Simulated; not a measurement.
# 7Li NMR of paramagnetic LiTiFeO4

Wanted: contact shifts and dipolar anisotropies of 7Li, 17O and 47Ti in paramagnetic LiTiFeO4 at 320 K.

Main program and level: unnamed code; DFT, PBEsol+U, plane-wave PAW, default files (PAW set soft_2), collinear spin, scalar-relativistic.

## 1. Starting point

The cell holds 14 atoms: 2 Fe, 2 Ti, 8 O and 2 Li. Cell: a = 7.906 Å, b = 3.991 Å, c = 5.444 Å, α = 111.4°, β = 111.2°, γ = 90.0°.

The cell is a computed entry of the Materials Project; it need not be the form that is stable at ambient conditions. The run's cell holds 14 atoms, a multiple of the primitive cell, so that one ion can be reversed against another. The atoms were relaxed beforehand at this level of theory at fixed cell, with all moments parallel.

## 2. All moments parallel

With all Fe moments parallel, the spin density at each nucleus is that of the fully magnetised paramagnet. A Hubbard U holds the open shell closer to the ion than the plain functional does, which changes how much spin reaches the ligands.

Input file input.yaml:

```yaml
crystal:
  lattice:
    - [7.90587824, 0.0, 0.0]
    - [-0.00154276, 3.99059173, 0.0]
    - [-1.96970056, -1.99111148, 4.66820179]
  atoms:
    - { symbol: Fe, position: [0.4866084561, 0.0149486329, 0.0268170839], spin: 5.0 }
    - { symbol: Fe, position: [0.9866084561, 0.0149486329, 0.0268170839], spin: 5.0 }
    - { symbol: Ti, position: [0.3813117288, 0.241312319, 0.5345197427] }
    - { symbol: Ti, position: [0.8813117288, 0.241312319, 0.5345197427] }
    - { symbol: O, position: [0.0956996459, 0.2375715358, 0.4707922845] }
    - { symbol: O, position: [0.5956996459, 0.2375715358, 0.4707922845] }
    - { symbol: O, position: [0.2573596046, 0.0588764521, 0.1125177516] }
    - { symbol: O, position: [0.7573596046, 0.0588764521, 0.1125177516] }
    - { symbol: O, position: [0.3789488645, 0.8023340502, 0.5846499649] }
    - { symbol: O, position: [0.8789488645, 0.8023340502, 0.5846499649] }
    - { symbol: O, position: [0.4685320929, 0.4813745713, 0.9532790128] }
    - { symbol: O, position: [0.9685320929, 0.4813745713, 0.9532790128] }
    - { symbol: Li, position: [0.2470156072, 0.5326304388, 0.0674241596] }
    - { symbol: Li, position: [0.7470156072, 0.5326304388, 0.0674241596] }
magnetization:
  spin_polarized: true
kpoints:
  mp_grid: { grid: [4, 7, 5] }
scf:
  lower_state_search: "off"
  occupations: { method: fermi_dirac, width: 0.02 }
hamiltonian:
  xc: pbesol
  hubbard: [{ species: Fe, l: d, u_eff: 4 }]
output:
  efg:
    contact_densities: true
    quadrupole_moments_barn: { Ti: 0.302, O: -0.02558, Li: -0.0401 }
  forces: false
  write_density: true
  write_potential: true
  elf: true
  volumetric_format: npy
```

Launch:

```bash
$ dft run input.yaml --threads 4 --pin off --max-ram 8192MiB --backend cpu --events-out ev --progress --plain --runs-dir out
```

Numbers of over 12 decimals in the logs are rounded to 6 here.

The log of the run:

```text
[a pick of lines, long numbers rounded; other set-up, energy and force rows are left out]
Functional definition: PBEsol
Crystal: 14 atoms, lattice volume = 147.278 Å³
Basis set: ecut = 420 eV, 2873 PW (Γ)
Symmetry: 2 space group operations
Magnetic group: BNS 1.1 (UNI 1), of the structure as read, at distance tolerance 5.3e-5 Å
k-points: 71 of 140 (time reversal used)
Functional: x = pbesol(κ = 0.804, μ = 0.123457), c = pbesol(β = 0.046)
SCF iter   1: F=—  HF=-18745.228912 eV  |F-HF|=—  |Δ(HF+E_count)|=         —  Δρ=8.09e-2 (↑3.24e-2 ↓8.09e-2)  dr2=1.41e1  dr2_m=1.61e0  M=9.355 μB ∫|m|=9.355 μB  β_m=0.30  ethr=3.10e-3  ⟨swp⟩=6.2  Hψ=36107  notcnv=0  defer=50
preconditioner: auto → Kerker (q_TF=auto, 2.599 Å⁻¹)  [metal: Δε(μ)=0.005 eV  Ē_g=10.813 eV  σ=0.020 eV  W_gap=0.06  n_scr=46 (ndim 8)  ℏωp=26.3 eV  f_vac=0.005  D(μ)=3.35/eV (n_scr^D=20)]
SCF iter   2: F=—  HF=-18744.621328 eV  |F-HF|=—  |Δ(HF+E_count)|=   6.08e-1  Δρ=2.33e-2 (↑2.33e-2 ↓2.09e-2)  dr2=2.45e0  dr2_m=1.14e-1  M=10.000 μB ∫|m|=10.000 μB  β_m=1.00  ethr=3.10e-3  ⟨swp⟩=2.6  Hψ=21449  notcnv=0  defer=1397
preconditioner: auto → Resta (q_TF=auto, 2.599 Å⁻¹)  ε∞=6.7  [insulator: Δε(μ)=0.809 eV  Ē_g=11.021 eV  σ=0.020 eV  W_gap=1.00  n_scr=46 (ndim 8)  ℏωp=26.3 eV  f_vac=0.004  D(μ)=0.00/eV (n_scr^D=0)  ε∞_Penn≈6.7]
SCF iter   3: F=—  HF=-18744.851568 eV  |F-HF|=—  |Δ(HF+E_count)|=   2.30e-1  Δρ=1.50e-2 (↑1.50e-2 ↓1.42e-2)  dr2=1.19e0  dr2_m=1.34e-2  M=10.000 μB ∫|m|=10.005 μB  β_m=0.30  ethr=2.23e-3  ⟨swp⟩=2.5  Hψ=13382  notcnv=0  defer=1415
SCF iter   4: F=—  HF=-18744.980438 eV  |F-HF|=—  |Δ(HF+E_count)|=   1.29e-1  Δρ=8.89e-3 (↑5.12e-3 ↓8.89e-3)  dr2=1.81e-1  dr2_m=1.98e-2  M=10.000 μB ∫|m|=10.007 μB  β_m=0.30  ethr=1.08e-3  ⟨swp⟩=2.5  Hψ=15908  notcnv=0  defer=1415
SCF iter   5: F=—  HF=-18745.019695 eV  |F-HF|=—  |Δ(HF+E_count)|=   3.93e-2  Δρ=4.03e-3 (↑3.83e-3 ↓4.03e-3)  dr2=5.40e-2  dr2_m=7.98e-3  M=10.000 μB ∫|m|=10.009 μB  β_m=1.00  ethr=1.65e-4  ⟨swp⟩=2.7  Hψ=16494  notcnv=0  defer=1419
SCF iter   6: F=—  HF=-18745.054957 eV  |F-HF|=—  |Δ(HF+E_count)|=   3.53e-2  Δρ=1.78e-3 (↑1.78e-3 ↓1.44e-3)  dr2=1.09e-2  dr2_m=3.53e-4  M=10.000 μB ∫|m|=10.014 μB  β_m=1.00  ethr=4.91e-5  ⟨swp⟩=2.7  Hψ=16381  notcnv=0  defer=1413
SCF iter   7: F=—  HF=-18745.068769 eV  |F-HF|=—  |Δ(HF+E_count)|=   1.38e-2  Δρ=1.25e-3 (↑1.01e-3 ↓1.25e-3)  dr2=5.63e-3  dr2_m=3.54e-4  M=10.000 μB ∫|m|=10.014 μB  β_m=0.30  ethr=9.92e-6  ⟨swp⟩=2.5  Hψ=16786  notcnv=0  defer=1401
SCF iter   8: F=—  HF=-18745.077646 eV  |F-HF|=—  |Δ(HF+E_count)|=   8.88e-3  Δρ=7.73e-4 (↑4.63e-4 ↓7.73e-4)  dr2=1.19e-3  dr2_m=3.18e-4  M=10.000 μB ∫|m|=10.015 μB  β_m=0.30  ethr=5.12e-6  ⟨swp⟩=2.3  Hψ=14807  notcnv=0  defer=1403
SCF iter   9: F=—  HF=-18745.081036 eV  |F-HF|=—  |Δ(HF+E_count)|=   3.39e-3  Δρ=7.32e-4 (↑3.52e-4 ↓7.32e-4)  dr2=6.99e-4  dr2_m=2.83e-4  M=10.000 μB ∫|m|=10.015 μB  β_m=0.30  ethr=1.08e-6  ⟨swp⟩=2.0  Hψ=11964  notcnv=0  defer=1403
SCF iter  10: F=—  HF=-18745.082831 eV  |F-HF|=—  |Δ(HF+E_count)|=   1.79e-3  Δρ=3.69e-4 (↑3.69e-4 ↓3.52e-4)  dr2=3.87e-5  dr2_m=1.53e-4  M=10.000 μB ∫|m|=10.016 μB  β_m=0.30  ethr=6.35e-7  ⟨swp⟩=2.0  Hψ=14885  notcnv=0  defer=1403
SCF iter  11: F=—  HF=-18745.083923 eV  |F-HF|=—  |Δ(HF+E_count)|=   1.09e-3  Δρ=3.27e-4 (↑2.90e-4 ↓3.27e-4)  dr2=9.45e-6  dr2_m=1.24e-4  M=10.000 μB ∫|m|=10.016 μB  β_m=0.30  ethr=3.52e-8  ⟨swp⟩=2.0  Hψ=18295  notcnv=0  defer=1403
SCF iter  12: F=—  HF=-18745.084504 eV  |F-HF|=—  |Δ(HF+E_count)|=   5.81e-4  Δρ=3.18e-4 (↑2.44e-4 ↓3.18e-4)  dr2=1.23e-5  dr2_m=1.02e-4  M=10.000 μB ∫|m|=10.016 μB  β_m=0.65  ethr=8.59e-9  ⟨swp⟩=2.1  Hψ=16968  notcnv=0  defer=1403
SCF iter  13: F=—  HF=-18745.085319 eV  |F-HF|=—  |Δ(HF+E_count)|=   8.14e-4  Δρ=1.02e-4 (↑1.02e-4 ↓9.42e-5)  dr2=6.29e-6  dr2_m=8.15e-6  M=10.000 μB ∫|m|=10.017 μB  β_m=0.79  ethr=8.59e-9  ⟨swp⟩=3.0  Hψ=20451  notcnv=0  defer=1403
SCF iter  14: F=—  HF=-18745.085332 eV  |F-HF|=—  |Δ(HF+E_count)|=   1.34e-5  Δρ=1.20e-4 (↑4.04e-5 ↓1.20e-4)  dr2=3.01e-5  dr2_m=2.61e-6  M=10.000 μB ∫|m|=10.017 μB  β_m=0.64  ethr=5.72e-9  ⟨swp⟩=2.2  Hψ=17087  notcnv=0  defer=1403
SCF iter  15: F=—  HF=-18745.085327 eV  |F-HF|=—  |Δ(HF+E_count)|=   5.21e-6  Δρ=1.47e-5 (↑1.21e-5 ↓1.47e-5)  dr2=5.27e-7  dr2_m=8.26e-8  M=10.000 μB ∫|m|=10.017 μB  β_m=0.68  ethr=5.72e-9  ⟨swp⟩=2.0  Hψ=16950  notcnv=0  defer=1403
SCF iter  16: F=—  HF=-18745.085327 eV  |F-HF|=—  |Δ(HF+E_count)|=   5.74e-8  Δρ=9.74e-6 (↑4.65e-6 ↓9.74e-6)  dr2=2.26e-7  dr2_m=1.93e-8  M=10.000 μB ∫|m|=10.017 μB  β_m=0.65  ethr=4.79e-10  ⟨swp⟩=2.0  Hψ=13807  notcnv=0  defer=1403
iter 17 met the thresholds in force, and the SCF goes on: an eigenvalue changes by 0.20 meV, over its tolerance of 0.07 meV (output.eigenvalues, Limitations)
SCF iter  17: F=-18745.085327 eV  HF=-18745.085327 eV  |F-HF|=3.60e-9  |Δ(HF+E_count)|=   1.28e-8  Δρ=4.27e-6 (↑3.02e-6 ↓4.27e-6)  dr2=3.59e-8  dr2_m=8.45e-9  M=10.000 μB ∫|m|=10.017 μB  β_m=0.82  ethr=9.09e-11  ⟨swp⟩=9.3  Hψ=32527  notcnv=0
SCF iter  18: F=-18745.085327 eV  HF=-18745.085327 eV  |F-HF|=5.06e-10  |Δ(HF+E_count)|=   1.43e-8  Δρ=8.15e-7 (↑5.41e-7 ↓8.15e-7)  dr2=1.81e-9  dr2_m=2.02e-10  M=10.000 μB ∫|m|=10.017 μB  ethr=3.26e-11  ⟨swp⟩=1.0  Hψ=24621  notcnv=0
SCF 1 converged in 18 iterations: F = -18745.085327 eV  dr2 = 1.81e-9
SCF converged after 18 iterations
an eigenvalue changed by more than its tolerance at an iteration that met the thresholds in force, so the SCF went on 1 time: the last check found none over its tolerance
Magnetization: 10.0000 μB (60.0000 up, 50.0000 down)
Absolute magnetization: 10.0171 μB (∫|ρ↑−ρ↓|, with the PAW one-centre terms)
Per-site moments (μB) at R_I (Å): [(3.931433, 0.829883), (3.931433, 0.829883), (0.017860, 0.762299), (0.017860, 0.762299), (0.115545, 0.762299), (0.115545, 0.762299), (0.188422, 0.816239), (0.188422, 0.816239), (0.118478, 0.771365), (0.118478, 0.771365), (0.187442, 0.809938), (0.187442, 0.809938), (0.000929408, 0.821499), (0.000929408, 0.821499)]
Free energy (F): -18745.085327 eV
Fermi energy:    8.526310 eV
--- PAW observables at the nuclei: V_zz in 10²¹ V/m², potentials from the cell's mean, atoms counted from 1 ---
  atom   1  Fe V_zz =    +0.551804   η = 0.3296   by run symmetry: allowed
            electrostatic potential = -3200.062994 V   contact ρ = 100343.265326 e/Å³   contact ρ_s (e/Å³): all electrons -3.696026, valence +6.900057
  atom   2  Fe V_zz =    +0.551804   η = 0.3296   by run symmetry: allowed
            electrostatic potential = -3200.062994 V   contact ρ = 100343.265326 e/Å³   contact ρ_s (e/Å³): all electrons -3.696026, valence +6.900057
  atom   3  Ti V_zz =    -2.723711   η = 0.1034   by run symmetry: allowed   C_q = -19.8894 MHz
            electrostatic potential = -2525.590242 V   contact ρ = 56645.747838 e/Å³   contact ρ_s (e/Å³): all electrons +0.202327, valence +0.246678
  atom   4  Ti V_zz =    -2.723711   η = 0.1034   by run symmetry: allowed   C_q = -19.8894 MHz
            electrostatic potential = -2525.590242 V   contact ρ = 56645.747838 e/Å³   contact ρ_s (e/Å³): all electrons +0.202327, valence +0.246678
  atom   5  O  V_zz =    -3.350615   η = 0.5234   by run symmetry: allowed   C_q = +2.0724 MHz
            electrostatic potential = -622.876212 V   contact ρ = 2144.435726 e/Å³   contact ρ_s (e/Å³): all electrons +0.489305, valence +0.695271
  atom   6  O  V_zz =    -3.350615   η = 0.5234   by run symmetry: allowed   C_q = +2.0724 MHz
            electrostatic potential = -622.876212 V   contact ρ = 2144.435726 e/Å³   contact ρ_s (e/Å³): all electrons +0.489305, valence +0.695271
  atom   7  O  V_zz =    +2.944248   η = 0.0877   by run symmetry: allowed   C_q = -1.8211 MHz
            electrostatic potential = -622.541394 V   contact ρ = 2142.932514 e/Å³   contact ρ_s (e/Å³): all electrons +1.204229, valence +1.513330
  atom   8  O  V_zz =    +2.944248   η = 0.0877   by run symmetry: allowed   C_q = -1.8211 MHz
            electrostatic potential = -622.541394 V   contact ρ = 2142.932514 e/Å³   contact ρ_s (e/Å³): all electrons +1.204229, valence +1.513330
  atom   9  O  V_zz =    -3.926793   η = 0.4854   by run symmetry: allowed   C_q = +2.4288 MHz
            electrostatic potential = -622.793631 V   contact ρ = 2144.183887 e/Å³   contact ρ_s (e/Å³): all electrons +0.493117, valence +0.703041
  atom  10  O  V_zz =    -3.926793   η = 0.4854   by run symmetry: allowed   C_q = +2.4288 MHz
            electrostatic potential = -622.793631 V   contact ρ = 2144.183887 e/Å³   contact ρ_s (e/Å³): all electrons +0.493117, valence +0.703041
  atom  11  O  V_zz =    +3.275646   η = 0.0740   by run symmetry: allowed   C_q = -2.0261 MHz
            electrostatic potential = -622.495333 V   contact ρ = 2142.996985 e/Å³   contact ρ_s (e/Å³): all electrons +1.212717, valence +1.521146
  atom  12  O  V_zz =    +3.275646   η = 0.0740   by run symmetry: allowed   C_q = -2.0261 MHz
            electrostatic potential = -622.495333 V   contact ρ = 2142.996985 e/Å³   contact ρ_s (e/Å³): all electrons +1.212717, valence +1.521146
  atom  13  Li V_zz =    +0.166878   η = 0.3245   by run symmetry: allowed   C_q = -0.1618 MHz
            electrostatic potential = -170.634648 V   contact ρ = 92.996428 e/Å³   contact ρ_s (e/Å³): all electrons +0.016874, valence +0.016560
  atom  14  Li V_zz =    +0.166878   η = 0.3245   by run symmetry: allowed   C_q = -0.1618 MHz
            electrostatic potential = -170.634648 V   contact ρ = 92.996428 e/Å³   contact ρ_s (e/Å³): all electrons +0.016874, valence +0.016560
--- Band table (eV; the first three rows and the last of 142) ---
  k-point 0 ↑: bands = ["-83.2714", "-83.2714", "-49.3980", "-49.3979", "-49.3805", "-49.3794", "-49.3122", "-49.3121", "-48.6607", "-48.6596", "-35.3082", "-35.3068", "-25.1367", "-25.1348", "-25.0603", "-25.0200", "-25.0091", "-24.9973", "-10.5215", "-10.0670", "-9.5118", "-9.4385", "-9.2370", "-9.0693", "-8.7643", "-8.6296", "0.1429", "0.6910", "0.7484", "0.7574", "0.7943", "0.8270", "1.0235", "1.1497", "1.1562",  [...]
  k-point 1 ↑: bands = ["-83.2714", "-83.2714", "-49.3980", "-49.3979", "-49.3805", "-49.3794", "-49.3124", "-49.3122", "-48.6605", "-48.6595", "-35.3083", "-35.3068", "-25.1371", "-25.1350", "-25.0603", "-25.0199", "-25.0090", "-24.9972", "-10.4174", "-10.0681", "-9.5354", "-9.5057", "-9.2219", "-9.0679", "-8.8055", "-8.6358", "0.1412", "0.7021", "0.7416", "0.7660", "0.7930", "0.8192", "1.0239", "1.1571", "1.1600",  [...]
  k-point 2 ↑: bands = ["-83.2714", "-83.2714", "-49.3980", "-49.3979", "-49.3806", "-49.3794", "-49.3127", "-49.3124", "-48.6600", "-48.6592", "-35.3083", "-35.3067", "-25.1379", "-25.1354", "-25.0603", "-25.0199", "-25.0089", "-24.9970", "-10.1525", "-10.0657", "-9.7870", "-9.5036", "-9.1874", "-9.0692", "-8.8840", "-8.6386", "0.1402", "0.7197", "0.7376", "0.7798", "0.7844", "0.7940", "1.0178", "1.1586", "1.1964",  [...]
  k-point 70 ↓: bands = ["-78.3228", "-78.3228", "-48.6326", "-48.6326", "-44.5451", "-44.5451", "-44.5309", "-44.5309", "-44.5035", "-44.5034", "-35.3043", "-35.3043", "-25.0992", "-25.0990", "-25.0379", "-25.0377", "-24.9997", "-24.9995", "-9.6038", "-9.5939", "-9.0769", "-9.0618", "-8.5397", "-8.5341", "-8.4272", "-8.4241", "2.2046", "2.2720", "3.2239", "3.2455", "3.4017", "3.4166", "3.7100", "3.7728", "4.0798", " [...]
Occupation matrices written to <dir>
```

The job ended after 1.7 min (4 threads of Arm Neoverse V1, shared host; peak memory 1.5 GiB; 6.6 min of CPU time).

The cell holds 10.00 μB on 2 Fe, so S = 2.50. The contact field is B = (2μ₀/3) μB ρ_s, 7.769 T for 1 e/Å³, and A_iso = γB/(2πS) sums over all ions. The valence part leaves out the polarisation of the shells that the files keep in the core (H has none; for Li and Na most or all inner electrons count as valence):

| site | atom | atoms in cell | links to Fe | field (T) | valence part (T) | A_iso (MHz) |
| --- | --- | --- | --- | --- | --- | --- |
| Li | 13 | 2 | 5 Fe through links of 87 to 89° (8) and 178° (1) | 0.131 | 0.129 | 0.868 |
| O(1) | 5 | 2 | bonded to 1 Fe at 2.07 Å | 3.80 | 5.40 | -8.78 |
| O(2) | 7 | 2 | bonded to 2 Fe at 2.01 Å | 9.36 | 11.8 | -21.6 |
| O(3) | 9 | 2 | bonded to 1 Fe at 2.06 Å | 3.83 | 5.46 | -8.85 |
| O(4) | 11 | 2 | bonded to 2 Fe at 2.01 to 2.04 Å | 9.42 | 11.8 | -21.8 |
| Ti | 3 | 2 | 4 Fe through links of 95 to 103° (7) and 106° (1) | 1.57 | 1.92 | -1.51 |

Spin density in the ac plane at fractional y = 0.015, with atoms of Fe and O within 0.2 Å of it.

Ten even steps from '0' (0.0 e/Å³) to '9' (7.7 e/Å³), each cell a mean:
```
2000000002420000000024
0000000000000000000000
0000000000000000000000
0000000000000000000000
0000000000000000000000
0000000000000000000000
0000000000000000000000
0000000000000000000000
0000000000000000000000
0000000000000000000000
0000000000000000000000
0000000000000000000000
1000000000010000000000
6200000001462000000014
8200000002982000000029
```
Columns run along a (7.9 Å), rows up along c (5.4 Å). Atoms in or near the plane, at fractional coordinates: Fe at (0.49, 0.03), Fe at (0.99, 0.03), O at (0.26, 0.11), O at (0.76, 0.11).

(Continued in part 2 of 2.)

[Logs are printed without paths, hosts, clocks, repeated set-up lines and the standing remarks that a program may print on its own settings, such as how far it seeks lower states.]

[Hosts, paths, dates, database ids (printed as entryN), source tags and the programs' standing remarks are cut or masked in the printed files.]
